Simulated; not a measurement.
# HgSe (F-43m): the cell at rest

Task: relax HgSe (F-43m) tightly.

Method: DFT PBEsol, scalar-relativistic, plane waves, PAW; PAW set soft_1.

## Step 1: The structure

The structure is cubic, space group F-43m (No. 216). Conventional cell: a = 6.078 Å, b = 6.078 Å, c = 6.078 Å, α = 90.00°, β = 90.00°, γ = 90.00°. Nearest to Hg lie 4 Se at 2.63 Å. Nearest to Se lie 4 Hg at 2.63 Å. Farther neighbours and most contacts between anions are not listed.

## Step 2: A coarse first look

A quick single point on a coarse mesh tells whether the cell has a gap and how far it is from rest, which sets the k mesh and smearing that follow.

Input file input.yaml:

```yaml
crystal:
  lattice:
    - [0.0, 3.039, 3.039]
    - [3.039, 0.0, 3.039]
    - [3.039, 3.039, 0.0]
  atoms:
    - { symbol: Hg, position: [0.0, 0.0, 0.0] }
    - { symbol: Se, position: [0.25, 0.25, 0.25] }
kpoints:
  mp_grid: { grid: [6, 6, 6] }
hamiltonian:
  xc: pbesol
  pseudopotentials: { kind: paw, paw: { folder: soft_1 }, xc_functional: pbe }
scf:
  occupations: { method: gaussian, width: 0.1 }
output:
  forces: true
  stress: true
  eigenvalues: true
```

Command:

```console
> dft run input.yaml --threads 4 --pin off --max-ram 10240MiB --backend cpu --events-out ev --progress --plain --runs-dir out
```

Numbers of over 12 decimals in the logs are rounded to 6 here.

What it wrote:

```text
Engine: dft, aarch64-unknown-linux-gnu
Pseudopotentials: kind: paw
Pseudopotential: Hg, paw, valence charge 20, recommended cutoff 420 eV (normal), soft_1/Hg.paw
Pseudopotential: Se, paw, valence charge 16, recommended cutoff 420 eV (normal), soft_1/Se.paw
Functional definition: PBEsol
  exchange = pbesol_x
  correlation = pbesol_c
Crystal: 2 atoms, lattice volume = 56.133 Å³
[...]
--- Band table (eV; the first three rows and the last of 16) ---
  k-point 0: bands = [... 14 lower, 2.1486, 7.5420, 8.5779, 8.5779, 8.5779, 14.0021, 14.0021, 14.0021]
  k-point 1: bands = [... 14 lower, 2.1458, 6.2274, 8.3072, 8.3072, 9.3454, 13.5806, 14.3572, 14.3572]
  k-point 2: bands = [... 14 lower, 2.1674, 4.3456, 7.8191, 7.8191, 9.6323, 14.4628, 14.7429, 14.7429]
  k-point 15: bands = [... 14 lower, 2.7091, 3.2836, 5.8961, 6.1501, 11.9271, 12.6848, 15.7314, 16.1616]
[key lines of the parts left out:]
SCF converged after 7 iterations
Free energy (F): -19094.581722 eV
Fermi energy:    8.608322 eV
P = ⅓ Tr σ = 1.5434 GPa (15.434 kbar)
```

Run time: 0.85 s. Hardware: 4 threads of Arm Neoverse V1, shared host; peak memory 0.33 GiB; 2.5 s of CPU time.

This step gave:

```
pressure          : 1.543 GPa
volume per atom   : 28.07 Å³
gap on the k-mesh : 0 eV
```

The coarse mesh shows no gap and a pressure of 1.5 GPa.

## Step 3: Relaxation

Harmonic phonons are second derivatives at a point where the forces vanish, and they are wanted at zero stress, so atoms and cell are relaxed first.

Changes to input.yaml since step 2:

```diff
@@ -9,3 +9,3 @@
 kpoints:
-  mp_grid: { grid: [6, 6, 6] }
+  mp_grid: { grid: [12, 12, 12] }
 hamiltonian:
@@ -19 +19,6 @@
   eigenvalues: true
+relax:
+  adjacent_minimum: "off"
+  f_tol: 0.005
+  max_steps: 80
+  cell: { stress_tol: 0.05 }
```

What it wrote:

```text
[...]
Crystal: 2 atoms, lattice volume = 56.133 Å³
Basis set: ecut = 420 eV, 1067 PW (Γ), exchange–correlation on 60×60×60 points (8 copies of the dense FFT grid, shifted against one another)
Bands: 22, of which v1, the nominal top of the filled ones, is band 18 counted from 1 (17 counted from 0)
Symmetry: 24 space group operations
[...]
k-points: 72 of 1728 (time reversal used)
[...]
SCF iter   1: F=—  HF=-19094.746502 eV  |F-HF|=—  |Δ(HF+E_count)|=         —  Δρ=3.01e-2  dr2=4.13e-1  ethr=3.10e-3  ⟨swp⟩=5.5  Hψ=6667  notcnv=0
[...]
SCF iter   7: F=-19094.590248 eV  HF=-19094.590248 eV  |F-HF|=6.89e-9  |Δ(HF+E_count)|=   6.38e-7  Δρ=6.93e-6  dr2=1.47e-8  ethr=2.78e-10  ⟨swp⟩=6.3  Hψ=7808  notcnv=0
SCF 1 converged in 7 iterations: F = -19094.590248 eV  dr2 = 1.47e-8
[...]
relax step   1: F+E_penalty+E_count = -19094.59024796 eV  Δ(F+E_penalty+E_count) = +0.000e0 eV  max|allowed force component| = 5.435e-17 eV/Å  Δτ_max = 0.0000 Å  P = +1.486 GPa  Ω = 56.133 Å³  (7 SCF iters, dr2 threshold 1.00e-7 eV, accepted)
Crystal: 2 atoms, lattice volume = 58.176 Å³
Basis set: ecut = 420 eV, 1139 PW (Γ), exchange–correlation on 60×60×60 points (8 copies of the dense FFT grid, shifted against one another)
[...]
iter 1 solved again at ethr=7.16e-7 eV; its pass at ethr=3.10e-3 eV (dr2=2.58e-4 eV) is discarded
[...]
SCF iter   5: F=-19094.596100 eV  HF=-19094.596100 eV  |F-HF|=1.33e-8  |Δ(HF+E_count)|=   6.72e-9  Δρ=8.12e-6  dr2=2.45e-8  ethr=5.56e-10  ⟨swp⟩=5.2  Hψ=7093  notcnv=0
SCF 2 converged in 5 iterations: F = -19094.596100 eV  dr2 = 2.45e-8
relax step   2: F+E_penalty+E_count = -19094.59609953 eV  Δ(F+E_penalty+E_count) = -5.852e-3 eV  max|allowed force component| = 1.077e-17 eV/Å  Δτ_max = 0.0000 Å  P = -0.442 GPa  Ω = 58.176 Å³  energy of the carried Pulay correction = -3.625e-4 eV  (5 SCF iters, dr2 threshold 2.00e-7 eV, accepted)
Crystal: 2 atoms, lattice volume = 57.694 Å³
[...]
SCF iter   4: F=-19094.596889 eV  HF=-19094.596889 eV  |F-HF|=8.42e-9  |Δ(HF+E_count)|=   1.26e-7  Δρ=5.24e-6  dr2=1.59e-8  ethr=5.56e-10  ⟨swp⟩=5.9  Hψ=7475  notcnv=0
SCF 3 converged in 4 iterations: F = -19094.596889 eV  dr2 = 1.59e-8
relax step   3: F+E_penalty+E_count = -19094.59688945 eV  Δ(F+E_penalty+E_count) = -7.899e-4 eV  max|allowed force component| = 1.648e-17 eV/Å  Δτ_max = 0.0000 Å  P = -0.024 GPa  Ω = 57.694 Å³  energy of the carried Pulay correction = -2.783e-4 eV  (4 SCF iters, dr2 threshold 2.00e-7 eV, accepted)
[...]
SCF iter   7: F=-19094.597154 eV  HF=-19094.597154 eV  |F-HF|=6.18e-11  |Δ(HF+E_count)|=  3.13e-10  Δρ=1.66e-7  dr2=1.84e-11  ethr=1.00e-12  ⟨swp⟩=4.3  Hψ=8389  notcnv=0
SCF 4 converged in 7 iterations: F = -19094.597154 eV  dr2 = 1.84e-11
relax step   4: F+E_penalty+E_count = -19094.59715436 eV  Δ(F+E_penalty+E_count) = -2.649e-4 eV  max|allowed force component| = 1.518e-17 eV/Å  Δτ_max = 0.0000 Å  P = -0.027 GPa  Ω = 57.694 Å³  stress off target by 2.71e-2 GPa  SCF on the basis re-selected at this cell (its energy is not comparable with the rows above)  (7 SCF iters)
basis re-selected at this cell: Δ(F+E_penalty+E_count) = -2.649e-4 eV, ΔP = -0.003 GPa vs the last step (what re-selecting the basis moved, of the pressure what is left beyond the Pulay correction that the steps carried, after the strain that the cell walked since its last selection, with what the two solves' SCF thresholds leave and, on support functions, any second-order correction that the steps lacked; it is no m [...]
SCF converged after 7 iterations
Free energy (F): -19094.597154 eV
[...]
Internal energy: -19094.596993 eV  (E = F + TS)
E sigma→0 (E₀):  -19094.597074 eV
Entropy (-TS):   -0.000161 eV (-0.081 meV/atom)
Fermi energy:    8.192614 eV
[...]
--- Stress (GPa, compression-positive) ---
       -0.027097      -0.000000       0.000000
       -0.000000      -0.027097       0.000000
       -0.000000       0.000000      -0.027097
  P = ⅓ Tr σ = -0.0271 GPa (-0.271 kbar)
--- Band table (eV; the first three rows and the last of 72) ---
  k-point 0: bands = [... 14 lower, 1.8183, 7.0601, 8.1241, 8.1241, 8.1241, 13.5868, 13.5868, 13.5868]
  k-point 1: bands = [... 14 lower, 1.8170, 6.6162, 8.0534, 8.0534, 8.4476, 13.3571, 13.6865, 13.6865]
  k-point 2: bands = [... 14 lower, 1.8158, 5.7994, 7.8685, 7.8685, 8.8765, 13.1504, 13.9284, 13.9284]
  k-point 71: bands = [... 14 lower, 2.3934, 2.9345, 5.4830, 5.7781, 11.6343, 13.1723, 14.0964, 15.4720]
--- Relaxed structure (3 steps of the walk, 3 accepted, 1 SCFs on fresh bases) ---
  F+E_penalty+E_count = -19094.59715436 eV   max|allowed force component| = 1.518e-17 eV/Å   (the final SCF, on the basis selected at the relaxed cell)
  cell:  # Å, volume = 57.6945 Å³
    - [0, 3.066913, 3.066913]
    - [3.066913, 0, 3.066913]
    - [3.066913, 3.066913, 0]
  atoms:
    - { symbol: Hg, position: [0, 0, 0] }
    - { symbol: Se, position: [0.25, 0.25, 0.25] }
```

Elapsed: 11 s, on 4 threads; peak memory 0.45 GiB.

The steps of the relaxation:

```
step  energy less that of the first step (eV)  largest force component (eV/Å)  pressure (GPa)  volume (Å³)
   1                                   0.0000                          0.0000            1.49        56.13
   2                                  -0.0059                          0.0000           -0.44        58.18
   3                                  -0.0066                          0.0000           -0.02        57.69
  4*                                  -0.0069                          0.0000           -0.03        57.69
```

Relaxation steps marked * repeat the geometry before them on a plane-wave basis chosen anew for their cell, so energy and pressure can jump there.

Forces are held to the 24 operations that the run works with; a distortion that breaks them can't arise in this run.

```csv
"conventional cell, symmetrised",before,after,change
a (Å),6.078,6.134,+0.9 %
b (Å),6.078,6.134,+0.9 %
c (Å),6.078,6.134,+0.9 %
volume (Å³/atom),28.07,28.85,+2.8 %
```

Final coordinates:

```xyz
2
Lattice="0.0000 3.0669 3.0669 3.0669 0.0000 3.0669 3.0669 3.0669 0.0000" Properties=species:S:1:pos:R:3 pbc="T T T"
Hg    0.0000    0.0000    0.0000
Se    1.5335    1.5335    1.5335
```

Numbers from this step:

- pressure: -0.02710 GPa
- volume per atom: 28.85 Å³

In this step the volume went from 28.07 to 28.85 Å³/atom.

## Step 4: Tight relaxation

Phonons need a cell at rest on their own settings, so the relaxation is repeated with tight tolerances on forces and stress, using the mesh and the filling of the phonon run that follows.

input.yaml, the sections that differ from step 3:

```yaml
crystal:
  lattice:
    - [0.0, 3.0669128385, 3.0669128385]
    - [3.0669128385, 0.0, 3.0669128385]
    - [3.0669128385, 3.0669128385, 0.0]
  atoms:
    - { symbol: Hg, position: [0.0, 0.0, 0.0] }
    - { symbol: Se, position: [0.25, 0.25, 0.25] }
scf:
  occupations: { method: methfessel_paxton, width: 0.2 }
output:
  forces: true
  stress: true
  eigenvalues: true
  write_density: true
  write_potential: true
  elf: true
  volumetric_format: npy
relax:
  adjacent_minimum: "off"
  f_tol: 0.001
  max_steps: 60
  cell: { stress_tol: 0.01 }
# kpoints, hamiltonian: as in step 3
```

What it wrote:

```text
[...]
Crystal: 2 atoms, lattice volume = 57.694 Å³
Basis set: ecut = 420 eV, 1139 PW (Γ), exchange–correlation on 60×60×60 points (8 copies of the dense FFT grid, shifted against one another)
Bands: 22, of which v1, the nominal top of the filled ones, is band 18 counted from 1 (17 counted from 0)
Symmetry: 24 space group operations
[...]
k-points: 72 of 1728 (time reversal used)
[...]
k-point 71: bands = [... 14 lower, 2.4013, 2.9405, 5.4893, 5.7853, 11.6455, 13.1813, 14.1063, 15.4808]
--- Relaxed structure (3 steps of the walk, 3 accepted, 1 SCFs on fresh bases) ---
[...]
cell:  # Å, volume = 57.6608 Å³
    - [0, 3.066316, 3.066316]
    - [3.066316, 0, 3.066316]
    - [3.066316, 3.066316, 0]
  atoms:
    - { symbol: Hg, position: [0, 0, 0] }
    - { symbol: Se, position: [0.25, 0.25, 0.25] }
[key lines of the parts left out:]
SCF converged after 4 iterations
Free energy (F): -19094.596781 eV
Fermi energy:    8.181991 eV
P = ⅓ Tr σ = -0.0000 GPa (-0.000 kbar)
```

Elapsed: 10 s, on 4 threads; peak memory 0.45 GiB.

Little changed from the start: no atom moved by 0.005 Å and no cell edge by 0.1 %.

Numbers from this step:

```yaml
pressure: -4.49e-7 GPa
volume_per_atom: 28.83 Å³
```

Valence density in the ac plane of a cell with a along [110], b along [-110] and c along [001] of the cube at fractional y = 0.000, with atoms of Hg and Se within 0.2 Å of it. It is the smooth field of the valence electrons, not physical close to the nuclei.

Ten steps, logarithmic in the rise over the least value, from '_' (0 e/Å³) to '@' (40 e/Å³), each cell a mean:
```
##**--............::++####**--............::++##
++==::....::::......--++++==::....::::......--++
::......::++**--::....::::......::++**--::....::
____....==%%@@**::..________....==%%@@**::..____
______..--##%%++::..__________..--##%%++::..____
______..::----::..____________..::----::..______
________........________________........________
________________________________________________
________________________________________________
________________________________________________
________________________________________________
________________________________________________
..______________________..______________________
--::..______________::----::..______________::--
**++::..__________..==****++::..__________..==**
##**==..__________::++####**==..__________::++##
```
Columns run along a (8.7 Å), rows up along c (6.1 Å), edges of the conventional cell, whose origin can differ from the input's. Atoms in or near the plane, at fractional coordinates: Hg at (0.50, 0.00), Hg at (0.00, 0.00), Se at (0.75, 0.75), Se at (0.25, 0.75).

ELF in the ac plane of a cell with a along [110], b along [-110] and c along [001] of the cube at fractional y = 0.000, with atoms of Hg and Se within 0.2 Å of it. It is the smooth field of the valence electrons, not physical close to the nuclei.

Ten even steps from '_' (0.01) to '@' (0.76), each cell a mean:
```
##**==--++####**----++####**==--++####**----++##
**++--++%%@@@@@@**--==++**++--++%%@@@@@@**--==++
==--==%%@@##**@@@@++----==--==%%@@##**@@@@++----
::::++@@%%--::**@@##--::::::++@@%%--::**@@##--::
..::**@@%%++--##@@%%==....::**@@%%++--##@@%%==..
__..++%%@@@@%%@@@@##--____..++%%@@@@%%@@@@##--__
____::**%%@@@@%%##==..______::**%%@@@@%%##==..__
______::==++**++--..__________::==++**++--..____
________........________________........________
________________________________________________
________________________________________________
......______________..........______________....
----::..________..::::------::..________..::::--
++====--..______::--====++====--..______::--====
****++--::..__..--==++******++--::..__..--==++**
@@**++--::----::--==**##@@**++--::----::--==**##
```
Columns run along a (8.7 Å), rows up along c (6.1 Å), edges of the conventional cell, whose origin can differ from the input's. Atoms in or near the plane, at fractional coordinates: Hg at (0.50, 0.00), Hg at (0.00, 0.00), Se at (0.75, 0.75), Se at (0.25, 0.75).

Electrostatic potential energy in the ac plane of a cell with a along [110], b along [-110] and c along [001] of the cube at fractional y = 0.000, with atoms of Hg and Se within 0.2 Å of it. With pseudopotentials it is smooth inside the atoms' cores, unlike the true potential.

Values in eV, 9 rows by 16 columns, each cell a mean:
```
-33 -16   6   4   3   7  -7 -31 -33 -16   6   4   3   7  -7 -31
 -1   6  -1  -3   0  -5   6   1  -1   6  -1  -3   0  -5   6   1
 12  10  -3   1   6  -6   8  12  12  10  -3   1   6  -6   8  12
 13  12   8  -1  -2   5  11  13  13  12   8  -1  -2   5  11  13
 13  13  12  12  12  12  13  13  13  13  12  12  12  12  13  13
 13  13  13  13  13  13  13  13  13  13  13  13  13  13  13  13
 11  12  12  13  13  13  12  11  11  12  12  13  13  13  12  11
 -9   3  11  12  13  12   7  -6  -9   3  11  12  13  12   7  -6
-36 -20   7  12  12  10  -9 -34 -36 -20   7  12  12  10  -9 -34
```
Columns run along a (8.7 Å; values clipped at the 3rd and 97th percentile), rows up along c (6.1 Å), edges of the conventional cell, whose origin can differ from the input's. Atoms in or near the plane, at fractional coordinates: Hg at (0.50, 0.00), Hg at (0.00, 0.00), Se at (0.75, 0.75), Se at (0.25, 0.75).

The forces vanish by symmetry and the pressure is 0.000 GPa, within the tolerances set. The cell now holds 28.83 Å³/atom.

## Step 5: What came out

```yaml
space_group_after_relaxation_within_0p01_a: F-43m
lattice_constant_a: 6.133 Å
lattice_constant_b: 6.133 Å
lattice_constant_c: 6.133 Å
volume_per_atom: 28.8 Å³
```

**Reading.** The forces vanish by symmetry and the pressure is 0.000 GPa, within the tolerances set. The cell now holds 28.83 Å³/atom. The relaxation keeps the symmetry of its start, so it says nothing on stability against lower symmetry. Spin-orbit coupling is left out, which can matter for the heavy elements here. The PAW files were made for PBE and serve the other functionals too.

[Logs are printed without paths, hosts, clocks, repeated set-up lines and the standing remarks that a program may print on its own settings, such as how far it seeks lower states.]

[Hosts, paths, dates, database ids (printed as entryN), source tags and the programs' standing remarks are cut or masked in the printed files.]
